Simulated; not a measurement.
# Collinear magnetic orders of hypothetical LaNi2Bi2

Does hypothetical LaNi2Bi2 prefer parallel or opposed moments?

Main program and level: unnamed code; PBE; plane-wave spin-polarised DFT, collinear, default PAW files, relaxation of atoms and cell.

## 1. The structure

The structure is tetragonal, space group I4/mmm (No. 139). The conventional cell has a = 4.004 Å, b = 4.004 Å, c = 11.605 Å, α = 90.00°, β = 90.00°, γ = 90.00°. Nearest to La lie 8 Bi at 3.32 Å and 8 Ni at 3.53 Å. Ni has 4 Bi at 2.32 Å and 4 Ni at 2.83 Å and 4 La at 3.53 Å nearest. Nearest to Bi lie 4 Ni at 2.32 Å and 4 La at 3.32 Å. invented: LaCo2P2 (I4/mmm) with Bi for P, Ni for Co. Farther neighbours are not listed.

## 2. Coarse relaxation

Cell and atoms are relaxed together, until forces and stress fall under their thresholds.

input.yaml

```yaml
crystal:
  lattice:
    - [-2.002134, 2.002134, 5.802501]
    - [2.002134, -2.002134, 5.802501]
    - [2.002134, 2.002134, -5.802501]
  atoms:
    - { symbol: La, position: [0.0, 0.0, 0.0] }
    - { symbol: Ni, position: [0.75, 0.25, 0.5], spin: 1.0 }
    - { symbol: Ni, position: [0.25, 0.75, 0.5], spin: 1.0 }
    - { symbol: Bi, position: [0.35034909, 0.35034909, 0.0] }
    - { symbol: Bi, position: [0.64965091, 0.64965091, 0.0] }
magnetization:
  spin_polarized: true
kpoints:
  mp_grid: { grid: [10, 10, 10] }
hamiltonian:
  xc: pbe
scf:
  occupations: { method: fermi_dirac, width: 0.05 }
  lower_state_search: "off"
relax:
  adjacent_minimum: "off"
  f_tol: 0.05
  max_steps: 40
  cell: { stress_tol: 0.5 }
```

Command:

```
dft run input.yaml --threads 2 --pin off --max-ram 5120MiB --backend cpu --events-out ev --progress --plain --runs-dir out
```

Numbers of over 12 decimals in the logs are rounded to 6 here.

Output:

```text
basis.fft_grid_basis auto: the FFT boxes are laid along the combinations [[1, 0, 1], [0, 1, 1], [0, 0, 1]] of the cell's own vectors, 4.004, 4.004 and 6.456 Å long. The dense box has 27×27×45 points. Along the cell's own vectors, as sized, it would have 45×45×45, 2.78 times as many. Of the 16 symmetry operations that the crystal satisfies within crystal.symmetry.tolerance (time reversal apart; of a slab, those that k [...]
Engine: dft, aarch64-unknown-linux-gnu
Pseudopotentials: kind: paw
Pseudopotential: La, paw, valence charge 11, recommended cutoff 420 eV (normal), La.paw
Pseudopotential: Ni, paw, valence charge 18, recommended cutoff 420 eV (normal), Ni.paw
Pseudopotential: Bi, paw, valence charge 15, recommended cutoff 420 eV (normal), Bi.paw
Functional definition: PBE
  parameter kappa = 0.804
  parameter beta = 0.066725
  exchange = pbe_x(kappa = kappa, mu = beta*pi^2/3)
  correlation = pbe_c(beta = beta)
Crystal: 5 atoms, lattice volume = 93.038 Å³
Basis set: ecut = 420 eV, 1831 PW (Γ), FFT grids on a1+a3, a2+a3, a3, exchange–correlation on 54×54×90 points (8 copies of the dense FFT grid, shifted against one another)
Bands: 48, of which v1, the nominal top of the filled ones, is band 39 counted from 1 (38 counted from 0)
Symmetry: 16 space group operations
Space group: I4/mmm (ITA 139), of the structure as read, at distance tolerance 4.5e-5 Å
Magnetic group: BNS 139.531 (UNI 1191), of the structure as read, at distance tolerance 4.5e-5 Å
k-points: 102 of 1000
Non-local potential: La, projectors of the file, l = 0: 3, l = 1: 2, l = 2: 2, l = 3: 3
Non-local potential: Ni, projectors of the file, l = 0: 3, l = 1: 2, l = 2: 3, l = 3: 1
Non-local potential: Bi, projectors of the file, l = 0: 2, l = 1: 2, l = 2: 2, l = 3: 2
PAW form: soft (Blöchl's): semilocal exchange-correlation on the pseudo side does not see the compensation charge
PAW one-centre angular grid: La, 590 points (default); XC on 64 Gauss nodes
PAW one-centre angular grid: Ni, 590 points (default); XC on 64 Gauss nodes
PAW one-centre angular grid: Bi, 590 points (default); XC on 64 Gauss nodes
Initial density: superposition of atomic densities (chi_scale 0.1, normalization cell, long waves kept (reshape's long-wave potential 0.00 eV rms))
Starting moments: Σ|m| = 2 μB on 2 of 5 sites
Initial wavefunctions: pseudopotential atomic-orbital guess
Functional: x = pbe(κ = 0.804, μ = 0.219515), c = pbe(β = 0.066725)
SCF iter   1: F=—  HF=-42721.682742 eV  |F-HF|=—  |Δ(HF+E_count)|=         —  Δρ=6.78e-2 (↑3.84e-2 ↓6.78e-2)  dr2=3.77e0  dr2_m=2.05e0  M=0.388 μB ∫|m|=0.545 μB  β_m=0.30  ethr=3.10e-3  ⟨swp⟩=6.3  Hψ=34355  notcnv=0
preconditioner: auto → Kerker (q_TF=auto, 2.644 Å⁻¹)  [metal: Δε(μ)=0.008 eV  Ē_g=12.381 eV  σ=0.050 eV  W_gap=0.04  n_scr=32 (ndim 8)  ℏωp=29.6 eV  f_vac=0.000  D(μ)=3.20/eV (n_scr^D=32)]
spin=Collinear: Kerker preconditioning applied to the charge; magnetization (m = ρ↑ − ρ↓) channel mixes plain (no charge-response kernel on spin).
SCF iter   2: F=—  HF=-42721.357948 eV  |F-HF|=—  |Δ(HF+E_count)|=   3.25e-1  Δρ=4.01e-2 (↑3.92e-2 ↓4.01e-2)  dr2=1.80e0  dr2_m=1.16e0  M=0.340 μB ∫|m|=0.479 μB  β_m=0.30  ethr=3.10e-3  ⟨swp⟩=2.3  Hψ=14501  notcnv=0  defer=179
SCF iter   3: F=—  HF=-42721.076147 eV  |F-HF|=—  |Δ(HF+E_count)|=   2.82e-1  Δρ=4.11e-2 (↑2.15e-2 ↓4.11e-2)  dr2=7.41e-1  dr2_m=7.77e-1  M=0.239 μB ∫|m|=0.357 μB  β_m=0.30  ethr=2.34e-3  ⟨swp⟩=3.6  Hψ=17181  notcnv=0  defer=178
SCF iter   4: F=—  HF=-42720.954925 eV  |F-HF|=—  |Δ(HF+E_count)|=   1.21e-1  Δρ=2.34e-2 (↑2.34e-2 ↓2.27e-2)  dr2=3.58e-2  dr2_m=4.44e-1  M=0.220 μB ∫|m|=0.309 μB  β_m=0.30  ethr=9.63e-4  ⟨swp⟩=3.0  Hψ=17678  notcnv=0  defer=263
[...]
relax step   4: F+E_penalty+E_count = -42724.18200898 eV  Δ(F+E_penalty+E_count) = -9.905e-2 eV  max|allowed force component| = 4.361e-1 eV/Å  Δτ_max = 0.0589 Å  P = +0.887 GPa  Ω = 112.978 Å³  energy of the carried Pulay correction = -6.897e-3 eV  (8 SCF iters, dr2 threshold 5.00e-7 eV, accepted)
[...]
relax step   6: F+E_penalty+E_count = -42724.20763865 eV  Δ(F+E_penalty+E_count) = -4.132e-3 eV  max|allowed force component| = 4.735e-2 eV/Å  Δτ_max = 0.0025 Å  P = -0.426 GPa  Ω = 114.838 Å³  energy of the carried Pulay correction = -7.473e-3 eV  (7 SCF iters, dr2 threshold 5.00e-7 eV, accepted)
[...]
relax step   8: F+E_penalty+E_count = -42724.25980775 eV  Δ(F+E_penalty+E_count) = -5.012e-2 eV  max|allowed force component| = 8.490e-3 eV/Å  Δτ_max = 0.0000 Å  P = +0.771 GPa  Ω = 114.385 Å³  stress off target by 1.18e0 GPa  SCF on the basis re-selected at this cell (its energy is not comparable with the rows above)  (8 SCF iters)
[...]
relax step  10: F+E_penalty+E_count = -42724.27430172 eV  Δ(F+E_penalty+E_count) = -1.631e-4 eV  max|allowed force component| = 6.293e-4 eV/Å  Δτ_max = 0.0000 Å  P = +0.265 GPa  Ω = 115.184 Å³  stress off target by 3.24e-1 GPa  SCF on the basis re-selected at this cell (its energy is not comparable with the rows above)  (6 SCF iters)
basis re-selected at this cell: Δ(F+E_penalty+E_count) = -1.631e-4 eV, ΔP = -0.005 GPa vs the last step (what re-selecting the basis moved, of the pressure what is left beyond the Pulay correction that the steps carried, after the strain that the cell walked since its last selection, with what the two solves' SCF thresholds leave and, on support functions, any second-order correction that the steps lacked; it is no m [...]
SCF converged after 6 iterations
Magnetization: -0.0000 μB (38.5000 up, 38.5000 down)
Absolute magnetization: 0.0000 μB (∫|ρ↑−ρ↓|, with the PAW one-centre terms)
Spin contamination: 0.0000 ħ² per cell (⟨S²⟩ above its minimum at these occupations)
Per-site moments (μB) at R_I (Å): [(-3.6376815306418824e-9, 1.474785), (-1.0174399699261524e-8, 1.066777), (-1.0174399408970194e-8, 1.066777), (1.8205930740222873e-10, 1.066777), (1.8205946783679832e-10, 1.066777)]
Free energy (F): -42724.274302 eV
Harris-Foulkes:  -42724.274302 eV  (|F-HF|=1.40e-9)
Internal energy: -42724.254933 eV  (E = F + TS)
E sigma→0 (E₀):  -42724.264618 eV
Entropy (-TS):   -0.019368 eV (-3.874 meV/atom)
Fermi energy:    13.617431 eV
--- Per-component energies (eV) ---
  E_band       = -855.091708
  E_kinetic    = 1369.727248
  E_local      = -13353.524664  (includes V_loc(G=0)·N_el)
  E_nonlocal   = 2505.017429
  E_hartree    = 5498.587383
  E_xc         = -608.277776
  E_vxc        = -651.231216  (∫ρ·V_xc dr)
  E_paw        = -30023.225889  (= ΣΔE_a)
  E_vpaw       = -1722.260288  (= ΣTr[D̂ρ^β])
  E_aug_tail   = 0.000137  (compensation charges beyond the density's cutoff)
  E_ewald      = -8112.558802
  E_smearing   = -0.019368  (= −TS)
  E_closure    = 0.000000  (closes the sum)
  Σ components = -42724.274302   (vs F -42724.274302, Δ=0.00e0)
--- Forces (eV/Å), atoms counted from 1 ---
  atom   1  La    -0.00000000     0.00000000     0.00000000
  atom   2  Ni     0.00000000     0.00000000     0.00000000
  atom   3  Ni    -0.00000000     0.00000000    -0.00000000
  atom   4  Bi     0.00000000     0.00000000    -0.00062928
  atom   5  Bi    -0.00000000     0.00000000     0.00062928
  max |Σ_I F_I| component: 5.20e-17 eV/Å
--- Stress (GPa, compression-positive) ---
        0.324372      -0.000000      -0.000000
       -0.000000       0.324372      -0.000000
       -0.000000      -0.000000       0.147424
  P = ⅓ Tr σ = 0.2654 GPa (2.654 kbar)
--- Relaxed structure (8 steps of the walk, 8 accepted, 2 SCFs on fresh bases) ---
  F+E_penalty+E_count = -42724.27430172 eV   max|allowed force component| = 6.293e-4 eV/Å   (the final SCF, on the basis selected at the relaxed cell)
  cell:  # Å, volume = 115.1841 Å³
    - [-2.289990, 2.289990, 5.491178]
    - [2.289990, -2.289990, 5.491178]
    - [2.289990, 2.289990, -5.491178]
  atoms:
    - { symbol: La, position: [-2.765392397654988e-19, -2.7653923976549877e-19, 0] }
    - { symbol: Ni, position: [0.75, 0.25, 0.500000] }
    - { symbol: Ni, position: [0.25, 0.75, 0.500000] }
    - { symbol: Bi, position: [0.359418, 0.359418, 0] }
    - { symbol: Bi, position: [0.640582, 0.640582, 0] }
```

Wall time 6.1 min (2 threads of Arm Neoverse V1, shared host); peak memory 1 GiB.

Step by step:

| step | energy less that of the first step (eV) | largest force component (eV/Å) | pressure (GPa) | volume (Å³) |
| --- | --- | --- | --- | --- |
| 1 | 0.0000 | 5.3999 | 38.52 | 93.04 |
| 2 | -2.6059 | 1.5825 | 12.30 | 104.29 |
| 3 | -3.0825 | 0.7133 | 3.24 | 112.19 |
| 4 | -3.1815 | 0.4361 | 0.89 | 112.98 |
| 5 | -3.2030 | 0.0217 | -0.98 | 115.66 |
| 6 | -3.2071 | 0.0474 | -0.43 | 114.84 |
| 7 | -3.2092 | 0.0018 | -0.12 | 114.39 |
| 8* | -3.2593 | 0.0085 | 0.77 | 114.39 |
| 9 | -3.2736 | 0.0005 | 0.27 | 115.18 |
| 10* | -3.2738 | 0.0006 | 0.27 | 115.18 |

Relaxation steps marked * repeat the geometry before them on a plane-wave basis chosen anew for their cell, so energy and pressure can jump there.

The run keeps the 16 symmetry operations that it works with, so distortions that break them were not tested.

| cell as run | before | after | change |
| --- | --- | --- | --- |
| a (Å) | 6.456 | 6.375 | -1.3 % |
| b (Å) | 6.456 | 6.375 | -1.3 % |
| c (Å) | 6.456 | 6.375 | -1.3 % |
| α (°) | 143.87 | 137.90 | -4.2 % |
| β (°) | 143.87 | 137.90 | -4.2 % |
| γ (°) | 52.02 | 61.06 | +17.4 % |
| volume (Å³/atom) | 18.61 | 23.04 | +23.8 % |

The atoms that moved most (Å, as changes of fractional coordinates times the final cell):

| atom | dx | dy | dz | length |
| --- | --- | --- | --- | --- |
| Bi4 | 0.000 | 0.000 | 0.100 | 0.100 |
| Bi5 | 0.000 | 0.000 | -0.100 | 0.100 |

Final coordinates:

```xyz
5
Lattice="-2.2900 2.2900 5.4912 2.2900 -2.2900 5.4912 2.2900 2.2900 -5.4912" Properties=species:S:1:pos:R:3 pbc="T T T"
La    0.0000    0.0000    0.0000
Ni    0.0000    2.2900    2.7456
Ni    2.2900    0.0000    2.7456
Bi    0.0000    0.0000    3.9473
Bi    0.0000    0.0000    7.0351
```

The relaxation ends with a largest force component of 6.3e-4 eV/Å and a pressure of 0.27 GPa.

## 3. Relaxation

This relaxation starts from the cell in which the run before ended, with a plane-wave basis chosen for that cell.

input.yaml, the sections that differ from step 2:

```yaml
crystal:
  lattice:
    - [-2.28998996, 2.28998996, 5.49117783]
    - [2.28998996, -2.28998996, 5.49117783]
    - [2.28998996, 2.28998996, -5.49117783]
  atoms:
    - { symbol: La, position: [0.0, 0.0, 0.0] }
    - { symbol: Ni, position: [0.75, 0.25, 0.5], spin: 1.0 }
    - { symbol: Ni, position: [0.25, 0.75, 0.5], spin: 1.0 }
    - { symbol: Bi, position: [0.3594178, 0.3594178, 0.0] }
    - { symbol: Bi, position: [0.6405822, 0.6405822, 0.0] }
kpoints:
  mp_grid: { grid: [12, 12, 12] }
relax:
  adjacent_minimum: "off"
  f_tol: 0.01
  max_steps: 60
  cell: {}
# magnetization, hamiltonian, scf: as in step 2
```

Output:

```text
[...]
Crystal: 5 atoms, lattice volume = 115.184 Å³
Basis set: ecut = 420 eV, 2267 PW (Γ), exchange–correlation on 90×90×90 points (8 copies of the dense FFT grid, shifted against one another)
Bands: 48, of which v1, the nominal top of the filled ones, is band 39 counted from 1 (38 counted from 0)
Symmetry: 16 space group operations
[...]
k-points: 163 of 1728
[...]
Starting moments: Σ|m| = 2 μB on 2 of 5 sites
[...]
SCF iter   1: F=—  HF=-42725.143651 eV  |F-HF|=—  |Δ(HF+E_count)|=         —  Δρ=8.11e-2 (↑1.81e-2 ↓8.11e-2)  dr2=7.32e0  dr2_m=2.15e0  M=0.276 μB ∫|m|=0.545 μB  β_m=0.30  ethr=3.10e-3  ⟨swp⟩=6.1  Hψ=53756  notcnv=0
[...]
SCF iter  17: F=-42724.275286 eV  HF=-42724.275286 eV  |F-HF|=1.46e-11  |Δ(HF+E_count)|=   4.31e-9  Δρ=2.40e-7 (↑2.40e-7 ↓1.56e-7)  dr2=1.12e-10  dr2_m=2.31e-11  M=-0.000 μB ∫|m|=0.000 μB  ethr=1.00e-12  ⟨swp⟩=1.8  Hψ=45242  notcnv=0
[...]
SCF 1 converged in 17 iterations: F = -42724.275286 eV  dr2 = 1.12e-10
[...]
relax step   1: F+E_penalty+E_count = -42724.27528606 eV  Δ(F+E_penalty+E_count) = +0.000e0 eV  max|allowed force component| = 9.021e-3 eV/Å  Δτ_max = 0.0000 Å  P = +0.262 GPa  Ω = 115.184 Å³  (17 SCF iters, dr2 threshold 1.00e-7 eV, accepted)
[...]
relax step   2: F+E_penalty+E_count = -42724.27535275 eV  Δ(F+E_penalty+E_count) = -6.670e-5 eV  max|allowed force component| = 2.525e-2 eV/Å  Δτ_max = 0.0035 Å  P = -0.115 GPa  Ω = 115.789 Å³  energy of the carried Pulay correction = -1.470e-4 eV  (7 SCF iters, dr2 threshold 2.27e-7 eV, accepted)
[...]
relax step   4: F+E_penalty+E_count = -42724.27555371 eV  Δ(F+E_penalty+E_count) = -1.018e-4 eV  max|allowed force component| = 2.069e-3 eV/Å  Δτ_max = 0.0021 Å  P = -0.005 GPa  Ω = 115.583 Å³  energy of the carried Pulay correction = -9.755e-5 eV  (5 SCF iters, dr2 threshold 7.79e-8 eV, accepted)
[...]
relax step   5: F+E_penalty+E_count = -42724.27564993 eV  Δ(F+E_penalty+E_count) = -9.623e-5 eV  max|allowed force component| = 2.091e-3 eV/Å  Δτ_max = 0.0000 Å  P = -0.006 GPa  Ω = 115.583 Å³  stress off target by 2.42e-2 GPa  SCF on the basis re-selected at this cell (its energy is not comparable with the rows above)  (8 SCF iters)
[...]
SCF converged after 8 iterations
Magnetization: 0.0000 μB (38.5000 up, 38.5000 down)
Absolute magnetization: 0.0000 μB (∫|ρ↑−ρ↓|, with the PAW one-centre terms)
[...]
Per-site moments (μB) at R_I (Å): [(9.359306093795834e-10, 1.475897), (1.3916565905340286e-10, 1.067982), (1.39165630368133e-10, 1.067982), (-1.7171547135985886e-10, 1.067982), (-1.7171539721171985e-10, 1.067982)]
Free energy (F): -42724.275650 eV
[...]
Internal energy: -42724.257062 eV  (E = F + TS)
E sigma→0 (E₀):  -42724.266356 eV
Entropy (-TS):   -0.018588 eV (-3.718 meV/atom)
Fermi energy:    13.559100 eV
[...]
--- Forces (eV/Å), atoms counted from 1 ---
  atom   1  La     0.00000000     0.00000000    -0.00000000
  atom   2  Ni     0.00000000    -0.00000000     0.00000000
  atom   3  Ni    -0.00000000    -0.00000000     0.00000000
  atom   4  Bi    -0.00000000    -0.00000000    -0.00209087
  atom   5  Bi     0.00000000     0.00000000     0.00209087
  max |Σ_I F_I| component: 1.39e-17 eV/Å
--- Stress (GPa, compression-positive) ---
        0.003267       0.000000       0.000000
        0.000000       0.003267       0.000000
        0.000000       0.000000      -0.024235
  P = ⅓ Tr σ = -0.0059 GPa (-0.059 kbar)
--- Relaxed structure (4 steps of the walk, 4 accepted, 1 SCFs on fresh bases) ---
[...]
cell:  # Å, volume = 115.5830 Å³
    - [-2.293820, 2.293820, 5.491810]
    - [2.293820, -2.293820, 5.491810]
    - [2.293820, 2.293820, -5.491810]
  atoms:
    - { symbol: La, position: [0, 0, 0] }
    - { symbol: Ni, position: [0.750000, 0.250000, 0.500000] }
    - { symbol: Ni, position: [0.250000, 0.750000, 0.500000] }
    - { symbol: Bi, position: [0.359313, 0.359313, 0] }
    - { symbol: Bi, position: [0.640687, 0.640687, 0] }
```

It took 5.3 min on 2 threads; peak memory 1.4 GiB.

Relaxation path:

| step | energy less that of the first step (eV) | largest force component (eV/Å) | pressure (GPa) | volume (Å³) |
| --- | --- | --- | --- | --- |
| 1 | 0.0000 | 0.0090 | 0.26 | 115.18 |
| 2 | -0.0001 | 0.0253 | -0.11 | 115.79 |
| 3 | -0.0002 | 0.0353 | -0.05 | 115.62 |
| 4 | -0.0003 | 0.0021 | -0.01 | 115.58 |
| 5* | -0.0004 | 0.0021 | -0.01 | 115.58 |

Relaxation steps marked * repeat the geometry before them on a plane-wave basis chosen anew for their cell, so energy and pressure can jump there.

Forces are held to the 16 operations that the run works with; a distortion that breaks them can't arise in this run.

| conventional cell, symmetrised | before | after | change |
| --- | --- | --- | --- |
| a (Å) | 4.580 | 4.588 | +0.2 % |
| b (Å) | 4.580 | 4.588 | +0.2 % |
| c (Å) | 10.982 | 10.984 | +0.0 % |
| volume (Å³/atom) | 23.04 | 23.12 | +0.3 % |

[end of part 1 of 2]

[Logs and program files are shortened in this print: banners, set-up blocks, solver, clock and traceback lines can be left out without a mark of their own.]

[Logs are printed without paths, hosts, clocks, repeated set-up lines and the standing remarks that a program may print on its own settings, such as how far it seeks lower states.]

[Hosts, paths, dates, database ids (printed as entryN), source tags and the programs' standing remarks are cut or masked in the printed files.]

[Where a cell is said to come from a database of computed structures, the database is the Materials Project.]
